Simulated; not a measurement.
# V_B-H4 in BN (F-43m): charge-transition levels and formation energies

Wanted: the transition levels of a complex in BN (F-43m), from a cell of 64 host atoms with 1 B taken out and 4 H put in.

Method: place-levels on r2SCAN runs: charge-transition levels and formation energies with image-charge correction and potential alignment at the atomic sites.

## Step 1: The structure

The cell holds 67 atoms: 31 B, 32 N and 4 H. Cell: a = 7.219 Å, b = 7.219 Å, c = 7.219 Å, α = 90.0°, β = 90.0°, γ = 90.0°. It derives from BN (space group F-43m). Nearest the centre at fractional (0.500, 0.500, 0.500): H64 at 0.53 Å, H67 at 0.53 Å, H66 at 0.53 Å, H65 at 0.53 Å, N53 at 1.56 Å, N8 at 1.56 Å, N46 at 1.56 Å, N31 at 1.56 Å.

As a file:

```xyz
67
Lattice="7.2195 0.0000 0.0000 0.0000 0.0000 -7.2195 0.0000 7.2195 0.0000" Properties=species:S:1:pos:R:3 pbc="T T T"
B     0.0000    0.0000    0.0000
B     0.0000    1.8049   -1.8049
B     1.8049    1.8049    0.0000
B     1.8049    0.0000   -1.8049
N     0.9024    2.7073   -0.9024
N     0.9024    0.9024   -2.7073
N     2.7073    0.9024   -0.9024
N     2.7073    2.7073   -2.7073
B     0.0000    3.6097    0.0000
B     0.0000    5.4146   -1.8049
B     1.8049    5.4146    0.0000
B     1.8049    3.6097   -1.8049
N     0.9024    6.3170   -0.9024
N     0.9024    4.5122   -2.7073
N     2.7073    4.5122   -0.9024
N     2.7073    6.3170   -2.7073
B     0.0000    0.0000   -3.6097
B     0.0000    1.8049   -5.4146
B     1.8049    1.8049   -3.6097
B     1.8049    0.0000   -5.4146
N     0.9024    2.7073   -4.5122
N     0.9024    0.9024   -6.3170
N     2.7073    0.9024   -4.5122
N     2.7073    2.7073   -6.3170
B     0.0000    3.6097   -3.6097
B     0.0000    5.4146   -5.4146
B     1.8049    5.4146   -3.6097
B     1.8049    3.6097   -5.4146
N     0.9024    6.3170   -4.5122
N     0.9024    4.5122   -6.3170
N     2.7073    4.5122   -4.5122
N     2.7073    6.3170   -6.3170
B     3.6097    0.0000    0.0000
B     3.6097    1.8049   -1.8049
B     5.4146    1.8049    0.0000
B     5.4146    0.0000   -1.8049
N     4.5122    2.7073   -0.9024
N     4.5122    0.9024   -2.7073
N     6.3170    0.9024   -0.9024
N     6.3170    2.7073   -2.7073
B     3.6097    3.6097    0.0000
B     3.6097    5.4146   -1.8049
B     5.4146    5.4146    0.0000
B     5.4146    3.6097   -1.8049
N     4.5122    6.3170   -0.9024
N     4.5122    4.5122   -2.7073
N     6.3170    4.5122   -0.9024
N     6.3170    6.3170   -2.7073
B     3.6097    0.0000   -3.6097
B     3.6097    1.8049   -5.4146
B     5.4146    1.8049   -3.6097
B     5.4146    0.0000   -5.4146
N     4.5122    2.7073   -4.5122
N     4.5122    0.9024   -6.3170
N     6.3170    0.9024   -4.5122
N     6.3170    2.7073   -6.3170
B     3.6097    5.4146   -5.4146
B     5.4146    5.4146   -3.6097
B     5.4146    3.6097   -5.4146
N     4.5122    6.3170   -4.5122
N     4.5122    4.5122   -6.3170
N     6.3170    4.5122   -4.5122
N     6.3170    6.3170   -6.3170
H     3.3026    3.3026   -3.3026
H     3.3026    3.9168   -3.9168
H     3.9168    3.9168   -3.3026
H     3.9168    3.3026   -3.9168
```

Known beforehand: the electronic dielectric constant, 4.61, and the static one, 6.79, computed on the host (DFPT, PBEsol, on the LDA cell), and a cell off the functional's own equilibrium shifts the ionic part.

The cell's shortest repeat is 7.2 Å.

## Step 2: Charge states

Levels follow from differences of total energies between charge states, each relaxed by itself.

Each atom starts 0.05 Å or so off its site in a random direction: a symmetric start keeps its symmetry, and would miss off-centre moves and Jahn–Teller distortions. Forces are taken at the zone centre alone. The cell holds 1 electron fewer than the neutral one, with a uniform background that keeps it neutral on the whole.

The sampling was tested on the host first: at the k-points planned (1x1x1 Gamma-centred) its energy lies 0.041 eV an atom from the dense-mesh value, so the final energies take a denser sampling.

One state's input; the others differ in charge, spin, start and seed, and in occupations where the table says so.

The input, qp1.relax_smeared/input.yaml:

```yaml
crystal:
  lattice:
    - [3.60973039, 0.0, 0.0]
    - [0.0, 0.0, -3.60973039]
    - [0.0, 3.60973039, 0.0]
  atoms:
    - { symbol: B, position: [0.0, 0.0, 0.0] }
    - { symbol: B, position: [0.0, 0.5, 0.5] }
    - { symbol: B, position: [0.5, 0.0, 0.5] }
    - { symbol: B, position: [0.5, 0.5, 0.0] }
    - { symbol: "N", position: [0.25, 0.25, 0.75] }
    - { symbol: "N", position: [0.25, 0.75, 0.25] }
    - { symbol: "N", position: [0.75, 0.25, 0.25] }
    - { symbol: "N", position: [0.75, 0.75, 0.75] }
  supercell: [2, 2, 2]
  defects:
    - { vacancy: 56 }
    - { interstitial: { symbol: H, position: [0.45746, 0.45746, 0.45746] } }
    - { interstitial: { symbol: H, position: [0.45746, 0.54254, 0.54254] } }
    - { interstitial: { symbol: H, position: [0.54254, 0.45746, 0.54254] } }
    - { interstitial: { symbol: H, position: [0.54254, 0.54254, 0.45746] } }
total_charge: 1
basis:
  ecutwfc: 500
  xc_grid: 2
hamiltonian:
  xc: r2scan
kpoints:
  mp_grid: { grid: [1, 1, 1] }
scf:
  occupations: { method: fermi_dirac, width: 0.01 }
  max_iter: 80
output:
  forces: true
  charged_corrections:
    epsilon: 4.61
    static_epsilon: 6.79
    defect_position: [0.5, 0.5, 0.5]
relax:
  f_tol: 0.01
  max_steps: 80
  random_displacement: { amplitude: 0.05, seed: 7171 }
checkpoint:
  write: "../qp1.relax_smeared.run"
  compress: false
  write_wavefunctions: true
  write_every: 100000
```

On the command line:

```sh
$ dft run input.yaml --threads 4 --pin off --max-ram 8478MiB --backend cpu --events-out ev --progress --plain --runs-dir out
```

The relaxed structure is kept and the sampling changed to a 2×2×2 shifted mesh.

The run of this state that the levels use, under r2SCAN:

The input, qp1.point/input.yaml:

```yaml
crystal:
  checkpoint: "../qp1.relax_smeared.run"
  host: checkpoint
total_charge: 1
basis:
  ecutwfc: 500
  xc_grid: 2
hamiltonian:
  xc: r2scan
kpoints:
  mp_grid: { grid: [2, 2, 2], shift: [0.5, 0.5, 0.5] }
scf:
  occupations: { method: fermi_dirac, width: 0.01 }
  max_iter: 80
output:
  forces: true
  eigenvalues: true
  charged_corrections:
    epsilon: 4.61
    static_epsilon: 6.79
    defect_position: [0.5, 0.5, 0.5]
  eigenstates: { localisation: true }
  populations: true
  band_densities: [{ bands: [v1, v1] }, { bands: [c1, c1] }]
  write_density: true
  write_potential: true
  volumetric_format: npy
  elf: true
checkpoint:
  read: "../qp1.relax_smeared.run"
  write: "../qp1.point.run"
  compress: false
  write_wavefunctions: false
  write_every: 100000
```

Relaxations under r2SCAN at the zone centre alone; times on 4 threads of AMD EPYC 9R45, shared host:

```tsv
charge	moment (μB)	occupations	outcome	steps	largest displacement against the far atoms (Å)	time
+1	0	fermi-dirac	converged	7	0.42	12 s
0	1	fermi-dirac	converged	8	0.24	32 s
```

Single points under r2SCAN at a 2×2×2 shifted mesh; times on 4 threads of AMD EPYC 9R45, shared host:

```tsv
charge	moment (μB)	occupations	outcome	time
+1	0	fermi-dirac	converged	11 s
0	1	fermi-dirac	converged	23 s
```

Distances (Å) from the ideal centre to the nearest atoms after relaxation with r2SCAN:

```tsv
charge	moment (μB)	1.	2.	3.	4.	5.	6.
0	1	H 0.73	H 0.74	H 0.74	H 0.74	N 1.79	N 1.80
+1	0	H 0.81	H 0.82	H 0.85	H 0.87	N 1.75	N 1.75
```

## Step 3: Placing the levels, r2SCAN

A charged cell interacts with its images and the background, and its potential has another zero than the host's. place-levels removes the first by a point-charge model, screened by the static dielectric constant since the ions have relaxed around the charge, and the second by comparing potentials at atoms far from the defect.

The host is a run of the defect-free crystal in the same cutoffs, grids and k-points, so that basis and sampling errors cancel in part in the differences. The host is run in a cell of 8 atoms on a matching mesh. Its band edges are searched through the zone by a band path, so the gap is smaller than, or equal to, that on the mesh. Chemical potentials are energies per atom of B (alpha-rhombohedral (B12)) and H (H2 molecule), run with the same functional and cutoff.

The input, levels.point.yaml:

```yaml
host:
  run: host.point.run
states: [qp1.point.run, q0_M1.point.run]
geometry_from:
  qp1.point.run: qp1.relax_smeared.run
  q0_M1.point.run: q0_M1.relax_smeared.run
chemical_potentials:
  B:
    energy: -156.553983
    dataset: "<sha256 of the dataset>"
  H:
    energy: -15.945667
    dataset: "<sha256 of the dataset>"
epsilon: 4.61
static_epsilon: 6.79
vertical:
  - { from: qp1.point.run, to: qp1.point_neutral.run }
```

On the command line:

```sh
$ dft place-levels levels.point.yaml -- --threads 4 --pin off --max-ram 8478MiB
```

Log:

```text
[... repeated set-up lines and file paths are left out, and long positions are rounded to six places ...]
(+1/0) 4.428 eV above the valence edge, 0.575 eV under the conduction edge
formation energy of charge +1: +3.774 eV with the Fermi level at the valence edge
formation energy of charge 0: +8.202 eV with the Fermi level at the valence edge
vertical +1 to 0: no energy, since no alignment is typed
  the change from vertical[0].from (qp1.point.run) to vertical[0].to (qp1.point_neutral.run): by its potential at epsilon 4.61 it stands at 0.501 0.502 0.504, with an rms radius of about 3.3 Å (1.9 1.9 1.9 Å across the planes of the cell's vectors); [...]
  edges by r2scan, gap 5.003 eV; the host is sampled to repeats of 20.42 Å
  the defect's cells are sampled to repeats of 20.42 Å, like sampling
  charge +1: -17322.7460 eV with its correction of +0.337 eV, at epsilon 6.79, aligned at sites: -0.0798 eV, mean over 35 atomic sites at or beyond 3.61 Å from the defect at [0.5000, 0.5000, 0.5000], with +0.000000 for the charge's moments and without [...]
  charge 0: +0.000 eV for its dipole among its images, +0.000 omitted
  of states[0] (qp1.point.run): it parts from the run at its places by a charge that spreads by about 1.9 Å along one vector (1.3 Å or more is wide), by its potential at epsilon 4.61, taken for that of held ions (one typed too small widens it), where the cell [...]
  of states[1] (q0_M1.point.run): its alignment with the host at atomic sites is doubtful: the mean over the far sites moves by -0.0792 eV from their farther parts to their nearer, more than 0.05 eV. [...]
  of vertical[0].from (qp1.point.run): its displacements don't fall off away from the defect: farther atoms stand 0.011 Å off the host's places. [...]
  of vertical[0].to (qp1.point_neutral.run): its displacements don't fall off away from the defect: farther atoms stand 0.011 Å off the host's places. [...]
```

It took 0.16 s on 4 threads of AMD EPYC 9R45, shared host.

Levels between the charges placed, in eV above the valence top:

```tsv
	gap (eV)	(+1/0)
r2SCAN	5.00	4.43
```

Corrections by state:

```tsv
charge	moment (μB)	image terms and alignment (eV)	band filling (eV)	ε used	over the lowest of its charge, as the program ranks them, band filling apart (eV)
+1	0.0	0.337	-	6.79	0.000
0	1.0	0.000	-	-	0.000
```

The charged structures listed were also run neutral, and place-levels reads from each pair, by the potential or the spins, how wide the charge is by which they differ; that can be the carrier of either run.

```tsv
charge	rms radius (Å)	spread where it is widest against the cell (Å)	wide from (Å)	reading
+1	3.3	1.92	1.25	wide
```

The neutral runs of these pairs need not share the spin of the lowest neutral state, and very wide values only mean spread over the cell.

From the program's caveats on the states, each cut to its opening words:

- charge +1: it parts from the run at its places by a charge that spreads by about 1.9 Å along one vector (1.3 Å or more is wide), by its potential at epsilon 4.61, taken [...]
- charge +1: its displacements don't fall off away from the defect: farther atoms stand 0.011 Å off the host's places
- charge 0 (1 μB): its alignment with the host at atomic sites is doubtful: the mean over the far sites moves by -0.0792 eV from their farther parts to their nearer, more than [...]
- charge 0 (1 μB): flagged: stability check not made

Chemical potentials of the elements' reference phases, run alike. Formation energy by charge state (elemental references; gap 5.00 eV):

```tsv
charge	at valence top (eV)	at conduction bottom (eV)	correction included (eV)
+1	3.77	8.78	0.34
0	8.20	8.20	0.00
```

(Fermi level (eV), lowest formation energy (eV)): (0.00, 3.77), (0.45, 4.23), (0.91, 4.68), (1.36, 5.14), (1.82, 5.59), (2.27, 6.05), (2.73, 6.50), (3.19, 6.96), (3.64, 7.41), (4.09, 7.87), (4.55, 8.20), (5.00, 8.20)

## Step 4: Effect of the sampling

The relaxations' own energies give the levels at their sampling, for comparison.

The input, levels.relax_mesh.yaml:

```yaml
host:
  run: host.relax.run
states: [qp1.relax_smeared.run, q0_M1.relax_smeared.run]
chemical_potentials:
  B:
    energy: -156.553983
    dataset: "<sha256 of the dataset>"
  H:
    energy: -15.945667
    dataset: "<sha256 of the dataset>"
```

On the command line:

```sh
$ dft place-levels levels.relax_mesh.yaml -- --threads 4 --pin off --max-ram 8478MiB
```

Log:

```text
(+1/0) 4.316 eV above the valence edge, 0.658 eV under the conduction edge
formation energy of charge +1: +3.710 eV with the Fermi level at the valence edge
formation energy of charge 0: +8.027 eV with the Fermi level at the valence edge
  edges by r2scan, gap 4.974 eV; the host is sampled to repeats of 7.22 Å
[... the lines on each state left out ...]
```

Elapsed: 0.06 s, on 4 threads.

Levels between neighbouring charges, in eV above the valence top:

```tsv
	gap (eV)	(+1/0)
the zone centre alone	4.97	4.32
a 2×2×2 shifted mesh	5.00	4.43
```

Going from the zone centre alone to a 2×2×2 shifted mesh moves the levels that carry no band-filling term by up to 0.11 eV and formation energies against the elements by up to 0.18 eV.

## Step 5: Another choice

The levels are placed again with one choice changed, to see how much they rest on it.

levels.try0.yaml is levels.point.yaml with these lines changed:

```diff
+defect_position:
+  qp1.point.run: [0.62, 0.62, 0.62]
```

On the command line:

```sh
$ dft place-levels levels.try0.yaml -- --threads 4 --pin off --max-ram 8478MiB
```

Log:

```text
(+1/0) 4.399 eV above the valence edge, 0.604 eV under the conduction edge
formation energy of charge +1: +3.803 eV with the Fermi level at the valence edge
formation energy of charge 0: +8.202 eV with the Fermi level at the valence edge
vertical +1 to 0: no energy, since no alignment is typed
  edges by r2scan, gap 5.003 eV; the host is sampled to repeats of 20.42 Å
[... the lines on each state left out ...]
```

Wall time 0.13 s (4 threads of AMD EPYC 9R45 (Zen 5), shared host).

The change: the charge placed away from the defect.

Levels in eV above the valence top; the changed ones are not the defect's:

```tsv
	gap (eV)	(+1/0)
changed	5.00	4.40
as set up	5.00	4.43
```

The largest shift is 0.03 eV.

## Step 6: Results

| Property | Result |
| --- | --- |
| gap of the host | 5.00 eV (r2SCAN) |
| level (plus 1/0) | 4.43 eV above the valence top |
| lowest of the charges placed, just above the valence top (0.02 eV) | +1 |
| lowest of the charges placed, just below the conduction bottom (0.02 eV) | 0 |
| lowest formation energy at mid-gap of the charges run, elemental references | 6.28 eV |

Of the charges placed (0 and +1), the lowest changes at 4.43 eV (+1/0) above the valence top, in a gap of 5.00 eV. Charges above +1 and below 0 were not placed, so these runs say nothing of levels that involve them. States placed: +1 at 0 μB; 0 at 1 μB. Other spin states or structures, where not listed, weren't placed. H is taken at its element; compounds, which aren't counted here, bound the chemical potentials and would shift these formation energies. Going from the zone centre alone to a 2×2×2 shifted mesh moves the levels that carry no band-filling term by up to 0.11 eV and formation energies against the elements by up to 0.18 eV. The program doubts the alignment of potentials for at least one state, a sign that the cell is small. Keep in mind: the images are only 7.2 Å apart; r2SCAN makes the gap too small and tends to spread out bound carriers; where a gas molecule sets a chemical potential or the host's formation energy, its binding is uncorrected; force components of up to 0.13 eV/Å remain in a run at the final settings.

[Logs are printed without paths, hosts, clocks, repeated set-up lines and the standing remarks that a program may print on its own settings, such as how far it seeks lower states.]

[Hosts, paths, dates, database ids (printed as entryN), source tags and the programs' standing remarks are cut or masked in the printed files.]

[Where a table of states has a column of steps, it counts the stored structures, which are thinned; the runs took as many ionic steps or more.]

[A defect's name tells the site on which it was built; relaxed atoms can leave that site.]

[For some hosts the program warned that the k-mesh of the response run may be too coarse for force constants and the static dielectric constant; such warnings are not shown here.]
